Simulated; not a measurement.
## K2Se: gap against volume, fitted and tested on a withheld row

System: K2Se, 2 K and 1 Se in the cell, space group Fm-3m. From the study “K2Se: band edges against volume”.

Method: DFT LDA, scalar-relativistic, plane waves, PAW. Settings shared by all rows: cutoff 420 eV, 6×6×6 k-mesh, Gaussian occupations, smearing width 0.01 eV. A parabola through the 4 points from -1.1 to 1.4 GPa with the conduction minimum at Γ gives a gap of 2.07 eV and a slope of 102 meV/GPa at zero pressure. Semilocal functionals usually give gaps that are too small, and light masses that are too light along with them. Spin–orbit coupling is left out, which can shift and split bands of the heavier elements.

Each row is one run; the cell is scaled evenly and the fractional positions agree within 0.0002.

Results; the value marked ? is withheld (times on 4 threads of Arm Neoverse V1, shared host):

```csv
volume (Å³/atom),gap (eV),time
29.344,2.4087,3.9 s
31.07,2.2902,4 s
32.451,2.2001,4 s
33.487,2.1353,2.9 s
35.558,2.0127,2.9 s
36.594,?,3 s
```

Choose a law, fit it, and give the withheld gap (volume = 36.594 Å³/atom).

**Law.** While the same band edges bound the gap, it moves smoothly with the deformation; a parabola in u = ln(V/33.487) holds the slope and its change. In symbols, E_g = c0 + c1 u + c2 u², with gap in eV.

**Fit.** Least squares on 5 rows gives c0 = 2.13546, c1 = -2.05398 and c2 = 0.117289.

```csv
volume (Å³/atom),u,computed,fit,computed − fit
29.344,-0.13207,2.4087,2.40877,-0.00007
31.07,-0.074915,2.2902,2.28999,0.00021
32.451,-0.031426,2.2001,2.20012,-0.00002
33.487,0,2.1353,2.13546,-0.00016
35.558,0.060008,2.0127,2.01263,0.00007
```

The slope at u = 0 is -2.05 eV per unit of ln V, the volume deformation potential of the gap.

**Prediction.** At volume = 36.594 Å³/atom, u = 0.088727, so the law predicts 1.95414 eV. The computed value is 1.9548 eV, 0.00066 above the prediction (under 0.1 % of it). The row lies beyond the fitted rows, so this is an extrapolation. The miss is 5.2 times the rms residual of the fit, 0.00013.

[Launcher and loader lines and one remark on files are left out of these logs.]

[Logs are printed without paths, hosts, clocks, repeated set-up lines and the standing remarks that a program may print on its own settings, such as how far it seeks lower states.]

[Hosts, paths, dates, database ids (printed as entryN), source tags and the programs' standing remarks are cut or masked in the printed files.]
